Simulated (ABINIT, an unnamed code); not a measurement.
# LiH (Fm-3m): G0W0 with ABINIT, start to end, part 2 of 2

How does a plane-wave GW calculation on LiH (Fm-3m) run from the first input to the gap?

ABINIT 10.8.3.22 (patched build); PBE and many-body steps on it, plane waves. Known limits of the many-body steps: not at the basis limit.

So far. Step 2 (Ground state): The gap is direct, at (0.500, 0.500, 0.000). Step 3 (Bands along the symmetry lines): The gap is 3.022 eV, as in the run before at this level.

The database entry behind the starting cell differs from later determinations by our own check (the deuteride, about 0.2 % short), so it need not match the best structure at ambient conditions.

### Step 4. Empty states on the mesh, 6×6×6 mesh, 120 bands

Level of this step: DFT, PBE, plane waves, norm-conserving pseudopotentials (ABINIT).

The sums over transitions need many empty states on a uniform mesh; this step solves for them.

Input file run.abi:

```
acell 3*1.0 Angstrom
rprim 
  0.000000000000 2.036750000000 2.036750000000
  2.036750000000 -0.000000000000 2.036750000000
  2.036750000000 2.036750000000 -0.000000000000
ntypat 2
znucl 3 1
natom 2
typat 1 2
xred 
  0.000000000000 0.000000000000 0.000000000000
  0.500000000000 0.500000000000 0.500000000000
pp_dirpath "pseudos"
pseudos "Li.upf, H.upf"
ecut 33
ngkpt 6 6 6
nshiftk 1
shiftk 0 0 0
kptopt 1
chksymbreak 0
iscf -2
irdden 1
istwfk *1
nband 120
nbdbuf 10
tolwfr 1e-09
nstep 60
prtvol 0
indata_prefix "in"
outdata_prefix "out"
tmpdata_prefix "tmp"
```

On the command line:

```sh
$ abinit run.abi > log
```

Numbers of over 12 decimals in the logs are rounded to 6 here.

The log of the run:

```text
.Version 10.8.3.22 of ABINIT. v10.8.2 released Aug 2026.

 Symmetries : space group Fm -3 m (#225); Bravais cF (face-center cubic)
[... echo of the input left out ...]
== DATASET  1 ==================================================================
-   mpi_nproc: 1, omp_nthreads: -1 (-1 if OMP is not activated)

--- !DatasetInfo
iteration_state: {dtset: 1, }
dimensions: {natom: 2, nkpt: 16, mband: 120, nsppol: 1, nspinor: 1, nspden: 1, mpw: 1056, }
cutoff_energies: {ecut:  33.0, pawecutdg:  -1.0, }
electrons: {nelect:   4.00000000E+00, charge:   0.00000000E+00, occopt:   1.00000000E+00, tsmear:   1.00000000E-02, }

 Real(R)+Recip(G) space primitive vectors, cartesian coordinates (Bohr,Bohr^-1):
 R(1)=  0.0000000  3.8488997  3.8488997  G(1)= -0.1299073  0.1299073  0.1299073
 R(2)=  3.8488997  0.0000000  3.8488997  G(2)=  0.1299073 -0.1299073  0.1299073
 R(3)=  3.8488997  3.8488997  0.0000000  G(3)=  0.1299073  0.1299073 -0.1299073
 Unit cell volume ucvol=  1.1403542E+02 bohr^3
 Angles (23,13,12)=  6.00000000E+01  6.00000000E+01  6.00000000E+01 degrees

 getcut: wavevector=  0.0000  0.0000  0.0000  ngfft=  30  30  30
         ecut(hartree)=     33.000   => boxcut(ratio)=   2.13368

--- Pseudopotential description ------------------------------------------------
- Li Generated using ONCVPSP code by D. R. Hamann
-  3.00000   3.00000  171031                  znucl, zion, pspdat
12 -101130 1 -1 1944                          pspcod,pspxc,lmax,lloc,mmax
     nproj     2     2
  pspatm : epsatm=    2.74360059
         --- l  ekb(1:nproj) -->
             0   -4.951544   -1.544797
             1   -2.250661   -0.474685
 pspatm: atomic psp has been read  and splines computed

- H Generated using ONCVPSP code by D. R. Hamann
-  1.00000   1.00000  171031                  znucl, zion, pspdat
12 -101130 1 -1 1166                          pspcod,pspxc,lmax,lloc,mmax
     nproj     2     1
  pspatm : epsatm=    0.36186929
         --- l  ekb(1:nproj) -->
             0   -1.701123   -0.534484
             1   -0.503321
 pspatm: atomic psp has been read  and splines computed

--------------------------------------------------------------------------------

================================================================================
 prteigrs : about to open file out_EIG
 Non-SCF case, kpt    1 (  0.00000  0.00000  0.00000), residuals and eigenvalues=
  1.03E-10  6.72E-10  1.49E-11  8.95E-12  2.85E-11  8.66E-10  1.84E-11  7.38E-11
  7.57E-10  4.00E-12  1.03E-11  9.19E-12  7.49E-12  1.15E-11  1.50E-11  2.05E-11
  3.93E-11  3.69E-11  3.38E-11  9.36E-12  2.74E-11  3.57E-11  1.54E-11  4.27E-11
[...]
-1.6408E+00 -2.0586E-01  5.5593E-01  6.2682E-01  6.2682E-01  6.2682E-01
  7.9790E-01  7.9790E-01  7.9790E-01  8.5133E-01  1.0131E+00  1.0131E+00
  1.0131E+00  1.0946E+00  1.0946E+00  1.6082E+00  2.2098E+00  2.2098E+00
[...]
6.4280E+00  6.4437E+00  6.4437E+00  6.4437E+00  6.4542E+00  7.3106E+00
  7.5282E+00  7.5283E+00  7.5305E+00  7.6260E+00  7.6288E+00  7.6571E+00
 prteigrs : prtvol=0 or 1, do not print more k-points.

--- !ResultsGS
iteration_state: {dtset: 1, }
comment   : Summary of ground state results
lattice_vectors:
- [  0.0000000,   3.8488997,   3.8488997, ]
- [  3.8488997,  -0.0000000,   3.8488997, ]
- [  3.8488997,   3.8488997,  -0.0000000, ]
lattice_lengths: [   5.44317,    5.44317,    5.44317, ]
lattice_angles: [ 60.000,  60.000,  60.000, ] # degrees, (23, 13, 12)
lattice_volume:   1.1403542E+02
convergence: {deltae:  0.000E+00, res2:  0.000E+00, residm:  9.976E-10, diffor:  0.000E+00, }
etotal    :  -7.81769999E+00
entropy   :   0.00000000E+00
fermie    :  -1.27892219E-02
cartesian_stress_tensor: null
pressure_GPa: null
xred      :
- [  0.0000E+00,   0.0000E+00,   0.0000E+00, Li]
- [  5.0000E-01,   5.0000E-01,   5.0000E-01,  H]
cartesian_forces: null
force_length_stats: {min: null, max: null, mean: null, }

 Integrated electronic density in atomic spheres:
 ------------------------------------------------
 Atom  Sphere_radius  Integrated_density
    1        2.00000          2.24993717
    2        2.00000          1.27207296
================================================================================

 ----iterations are completed or convergence reached----

 Mean square residual over all n,k,spin=   23.743E-11; max=  99.761E-11
 reduced coordinates (array xred) for    2 atoms
       0.000000000000      0.000000000000      0.000000000000
       0.500000000000      0.500000000000      0.500000000000

 cartesian coordinates (angstrom) at end:
    1      0.000000     0.000000     0.000000
    2      2.036750     2.036750     2.036750
 length scales=  1.889726125908  1.889726125908  1.889726125908 bohr
              =  1.000000000000  1.000000000000  1.000000000000 angstroms
 prteigrs : about to open file out_EIG
 Eigenvalues (hartree) for nkpt=  16  k points:
 kpt#   1, nband=120, wtk=  0.00463, kpt=  0.0000  0.0000  0.0000 (reduced coord)
[...]
6.41402    6.41402    6.41402    6.42799    6.42799    6.44372    6.44372    6.44372
   6.45425    7.31056    7.52815    7.52833    7.53046    7.62600    7.62881    7.65710
 prteigrs : prtvol=0 or 1, do not print more k-points.

== END DATASET(S) ==============================================================
================================================================================

 -outvars: echo values of variables after computation  --------
            nband         120
             nkpt          16
          spgroup         225
 [... the other variables as echoed above ...]

 Calculation completed.
```

This step gave:

```yaml
gap: 3.022 eV
k_of_the_valence_top: 0.5, 0.5, 0
k_of_the_conduction_bottom: 0.5, 0.5, 0
least_direct_gap: 3.022 eV
k_points_computed: 16
lowest_point_of_the_top_converged_band_above_the_valence_top: 175.6906 eV
```

On this mesh the gap is 3.022 eV.

### Step 5. Screening, 6×6×6 mesh, 110 bands, screening to 217.7 eV

The RPA dielectric matrix is built and inverted for each q.

This step: RPA screening on PBE, plane waves, norm-conserving pseudopotentials.

run.abi: that of step 4 with these lines changed.

```diff
@@ -20,10 +20,11 @@
 chksymbreak 0
-iscf -2
-irdden 1
 istwfk *1
-nband 120
-nbdbuf 10
-tolwfr 1e-09
-nstep 60
-prtvol 0
+occopt 1
+irdwfk 1
+optdriver 3
+nband 110
+ecuteps 8
+inclvkb 2
+awtr 1
+symchi 1
 indata_prefix "in"
```

On the command line:

```sh
$ abinit run.abi > log
```

The log of the run:

```text
.Version 10.8.3.22 of ABINIT. v10.8.2 released Aug 2026.

 Symmetries : space group Fm -3 m (#225); Bravais cF (face-center cubic)
[... echo of the input left out ...]
== DATASET  1 ==================================================================
-   mpi_nproc: 1, omp_nthreads: -1 (-1 if OMP is not activated)

--- !DatasetInfo
iteration_state: {dtset: 1, }
dimensions: {natom: 2, nkpt: 16, mband: 110, nsppol: 1, nspinor: 1, nspden: 1, mpw: 1056, }
cutoff_energies: {ecut:  33.0, pawecutdg:  -1.0, }
electrons: {nelect:   4.00000000E+00, charge:   0.00000000E+00, occopt:   1.00000000E+00, tsmear:   1.00000000E-02, }

 SCREENING: Calculation of the susceptibility and dielectric matrices

 Based on a program developped by R.W. Godby, V. Olevano, G. Onida, and L. Reining.
 Incorporated in ABINIT by V. Olevano, G.-M. Rignanese, and M. Torrent.
.Using double precision arithmetic ; gwpc =  8

[... cell and pseudopotentials left out ...]
--------------------------------------------------------------------------------

 ==== K-mesh for the wavefunctions ====
 Number of points in the irreducible wedge :    16
[... list of points left out ...]
 Together with 48 symmetry operations and time-reversal symmetry
 yields   216 points in the full Brillouin Zone.

 ==== Q-mesh for the screening function ====
 Number of points in the irreducible wedge :    16
[... list of points left out ...]
 Together with 48 symmetry operations and time-reversal symmetry
 yields   216 points in the full Brillouin Zone.

 setmesh: FFT mesh size selected  =    24x   24x   24
          total number of points  =        13824

 vcoul_init : cutoff-mode = AUXILIARY_FUNCTION
 q-points for optical limit:   1
     1)      0.000010    0.000020    0.000030

- screening: taking advantage of time-reversal symmetry
- Maximum band index for partially occupied states nbvw = 2
- Remaining bands to be divided among processors   nbcw = 108
- Number of bands treated by each node ~108

 Number of electrons calculated from density =    4.0000; Expected =    4.0000
 average of density, n =  0.035077
 r_s =    1.8951
 omega_plasma =   18.0662 [eV]

 calculating chi0 at frequencies [eV] :
  1    0.000000E+00    0.000000E+00
  2    0.000000E+00    1.806615E+01

--------------------------------------------------------------------------------
  q-point number  1        q = ( 0.000000, 0.000000, 0.000000) [r.l.u.]
--------------------------------------------------------------------------------
[... chi0 elements left out ...]
 For q-point:  0.000010 0.000020 0.000030
  dielectric constant =   4.1825
  dielectric constant without local fields =   4.5879

  Average fulfillment of the sum rule on Im[epsilon] for q-point    1 :     94.81  [%]
[... wings left out ...]
  q-point number  2        q = ( 0.166667, 0.000000, 0.000000) [r.l.u.]
--------------------------------------------------------------------------------
[... chi0 elements left out ...]
  Average fulfillment of the sum rule on Im[epsilon] for q-point    2 :    100.60  [%]

 [... 14 further q-points ...]
```

Numbers from this step:

- ε∞ with local fields, on this mesh, along the program's q direction: 4.183
- the same without local fields: 4.588
- plasma frequency: 18.07 eV
- plane waves in the screening matrix: 137

Local fields lower ε∞ by 9 %.

### Step 6. Self-energy, 6×6×6 mesh, 110 bands, screening to 217.7 eV

The self-energy is evaluated for the states that the input lists, and the levels follow from it, in one-shot runs by the linearised quasiparticle equation.

This step: G0W0 on PBE, plane waves, norm-conserving pseudopotentials.

run.abi: that of step 5 with these lines changed.

```diff
@@ -23,8 +23,17 @@
 irdwfk 1
-optdriver 3
+optdriver 4
 nband 110
+gwcalctyp 0
+ecutsigx 33
+symsigma 1
+nkptgw 2
+kptgw 
+  0.5000000000 0.5000000000 0.0000000000
+  0.0000000000 0.0000000000 0.0000000000
+bdgw 
+  1 5
+  1 6
 ecuteps 8
-inclvkb 2
-awtr 1
-symchi 1
+irdscr 1
+ppmodel 1
 indata_prefix "in"
```

On the command line:

```sh
$ abinit run.abi > log
```

The log of the run:

```text
.Version 10.8.3.22 of ABINIT. v10.8.2 released Aug 2026.

 Symmetries : space group Fm -3 m (#225); Bravais cF (face-center cubic)
[... echo of the input left out ...]
== DATASET  1 ==================================================================
-   mpi_nproc: 1, omp_nthreads: -1 (-1 if OMP is not activated)

--- !DatasetInfo
iteration_state: {dtset: 1, }
dimensions: {natom: 2, nkpt: 16, mband: 110, nsppol: 1, nspinor: 1, nspden: 1, mpw: 1056, }
cutoff_energies: {ecut:  33.0, pawecutdg:  -1.0, }
electrons: {nelect:   4.00000000E+00, charge:   0.00000000E+00, occopt:   1.00000000E+00, tsmear:   1.00000000E-02, }

 SIGMA: Calculation of the GW corrections

 Based on a program developped by R.W. Godby, V. Olevano, G. Onida, and L. Reining.
 Incorporated in ABINIT by V. Olevano, G.-M. Rignanese, and M. Torrent.
.Using double precision arithmetic ; gwpc =  8

[... cell and pseudopotentials left out ...]
--------------------------------------------------------------------------------

 ==== K-mesh for the wavefunctions ====
 Number of points in the irreducible wedge :    16
[... list of points left out ...]
 Together with 48 symmetry operations and time-reversal symmetry
 yields   216 points in the full Brillouin Zone.

 ==== Q-mesh for screening function ====
 Number of points in the irreducible wedge :    16
[... list of points left out ...]
 Together with 48 symmetry operations and time-reversal symmetry
 yields   216 points in the full Brillouin Zone.

 vcoul_init : cutoff-mode = AUXILIARY_FUNCTION
 q-points for optical limit:   1
     1)      0.000010    0.000020    0.000030
 setmesh: FFT mesh size selected  =    30x   30x   30
          total number of points  =        27000

 Number of electrons calculated from density =    4.0000; Expected =    4.0000
 average of density, n =  0.035077
 r_s =    1.8951
 omega_plasma =   18.0662 [eV]

 === KS Band Gaps ===
  >>>> For spin  1
   Minimum direct gap =   3.0221 [eV], located at k-point      :   0.5000  0.5000  0.0000
   Fundamental gap    =   3.0221 [eV], Top of valence bands at :   0.5000  0.5000  0.0000
                                       Bottom of conduction at :   0.5000  0.5000  0.0000
 SIGMA fundamental parameters:
 PLASMON POLE MODEL  1
 number of plane-waves for SigmaX                 1037
 number of plane-waves for SigmaC and W            137
 number of plane-waves for wavefunctions          1037
 number of bands                                   110
 number of independent spin polarizations            1
 number of spinorial components                      1
 number of k-points in IBZ                          16
 number of q-points in IBZ                          16
 number of symmetry operations                      48
 number of k-points in BZ                          216
 number of q-points in BZ                          216
 number of frequencies for dSigma/dE                 9
 frequency step for dSigma/dE [eV]                0.25
 number of omega for Sigma on real axis              0
 max omega for Sigma on real axis  [eV]           0.00
 zcut for avoiding poles [eV]                     0.10

 EPSILON^-1 parameters (SCR file):
 dimension of the eps^-1 matrix on file            137
 dimension of the eps^-1 matrix used               137
 number of plane-waves for wavefunctions          1037
 number of bands                                   110
 number of q-points in IBZ                          16
 number of frequencies                               2
 number of real frequencies                          1
 number of imag frequencies                          1

 matrix elements of self-energy operator (all in [eV])

 Perturbative Calculation

--- !SelfEnergy_ee
iteration_state: {dtset: 1, }
kpoint     : [   0.500,    0.500,    0.000, ]
spin       : 1
KS_gap     :    3.022
QP_gap     :    4.942
Delta_QP_KS:    1.920
data: !SigmaeeData |
     Band     E0 <VxcDFT>   SigX SigC(E0)      Z dSigC/dE  Sig(E)    E-E0       E
        1 -44.599 -25.708 -39.768   5.414   0.770  -0.299 -32.363  -6.655 -51.254
        2  -0.348 -11.307 -14.604   1.467   0.771  -0.298 -12.717  -1.410  -1.758
        3   2.674  -7.646  -3.654  -3.363   0.810  -0.235  -7.137   0.510   3.184
        4  10.239  -8.235  -2.665  -4.544   0.781  -0.281  -7.434   0.801  11.040
        5  10.239  -8.235  -2.665  -4.544   0.781  -0.281  -7.434   0.801  11.040

--- !SelfEnergy_ee
iteration_state: {dtset: 1, }
kpoint     : [   0.000,    0.000,    0.000, ]
spin       : 1
KS_gap     :   20.729
QP_gap     :   22.842
Delta_QP_KS:    2.112
data: !SigmaeeData |
     Band     E0 <VxcDFT>   SigX SigC(E0)      Z dSigC/dE  Sig(E)    E-E0       E
        1 -44.649 -25.626 -39.706   5.392   0.766  -0.305 -32.282  -6.656 -51.305
        2  -5.602  -9.916 -15.613   3.380   0.712  -0.405 -11.565  -1.649  -7.250
        3  15.128 -11.719  -4.658  -6.360   0.661  -0.512 -11.255   0.463  15.591
        4  17.057  -8.963  -2.437  -5.474   0.695  -0.438  -8.232   0.732  17.788
        5  17.057  -8.963  -2.437  -5.474   0.695  -0.438  -8.232   0.732  17.788
        6  17.057  -8.963  -2.437  -5.474   0.695  -0.438  -8.232   0.732  17.788

== END DATASET(S) ==============================================================
================================================================================

 -outvars: echo values of variables after computation  --------
           etotal      0.0000000000E+00
            nband         110
             nkpt          16
          spgroup         225
 [... the other variables as echoed above ...]

 Calculation completed.
```

Numbers from this step:

```
G0W0 gap on the points computed              : 4.942 eV
starting gap on the mesh                     : 3.022 eV
k of the valence top                         : 0.5, 0.5, 0
k of the conduction bottom                   : 0.5, 0.5, 0
Z at the valence top                         : 0.771
Z at the conduction bottom                   : 0.81
least direct G0W0 gap on the computed points : 4.942 eV
```

The gap on the mesh goes from 3.02 eV to 4.94 eV, a correction of +1.92 eV.

Limits: finite bands, cutoff and mesh. v1 is the top filled band, c1 the lowest empty one. The levels before and after the correction (eV, zero at the valence-band top of each column):

```tsv
	conduction bottom	valence top
Kohn-Sham	3.02	0.00
G0W0	4.94	0.00
```

```tsv
	level	energy (eV)
Kohn-Sham	(0.5 0.5 0) v2	-44.251
Kohn-Sham	(0.5 0.5 0) v1	0.000
Kohn-Sham	(0.5 0.5 0) c1	3.022
Kohn-Sham	(0.5 0.5 0) c2-c3	10.587
G0W0	(0.5 0.5 0) v2	-49.496
G0W0	(0.5 0.5 0) v1	0.000
G0W0	(0.5 0.5 0) c1	4.942
G0W0	(0.5 0.5 0) c2-c3	12.798
```

### Step 8. Outcome

| Quantity | Value |
| --- | --- |
| PBE gap | 3.02 eV, direct |
| G0W0 gap on the mesh | 4.94 eV |
| GW settings | 6×6×6 mesh, 110 bands, screening to 217.7 eV, Godby-Needs plasmon pole |
| known limits | not at the basis limit |

**Reading.** G0W0 moves the gap on the mesh from 3.02 eV to 4.94 eV (+1.92 eV), with Z of 0.77 and 0.81 at the edges. Local fields lower the RPA ε∞ on this mesh from 4.59 to 4.18. Only 2 of the mesh's irreducible points were corrected, so a valley elsewhere could overtake. The dearest step here is «screening». Bands and cutoff are finite, so the gap is not at the basis limit. The miss can reach some tenths of an eV and take either sign; the mesh is an error of its own. In the G0W0 run levels were corrected at 2 k points alone, so a gap called «on the mesh» is the least over those, and an edge elsewhere would be missed.

[Paths, hosts, dates, memory and timing lines, banners, echoed tables and standing remarks are left out of the program output.]

[Logs are printed without paths, hosts, clocks, repeated set-up lines and the standing remarks that a program may print on its own settings, such as how far it seeks lower states.]

[Runs of the session that timed out or met a known fault of the program may be left out.]

[Hosts, paths, dates, database ids (printed as entryN), source tags and the programs' standing remarks are cut or masked in the printed files.]

[G0W0 gaps are taken among the corrected bands and points alone; a level outside them can change the order at an edge.]

[Where the unnamed code stands beside ABINIT at settings called matched, ABINIT's density can come from a denser mesh and the files from another edition; pairs whose starting gaps differed by over 0.03 eV were left out, so agreement reads better than it is.]
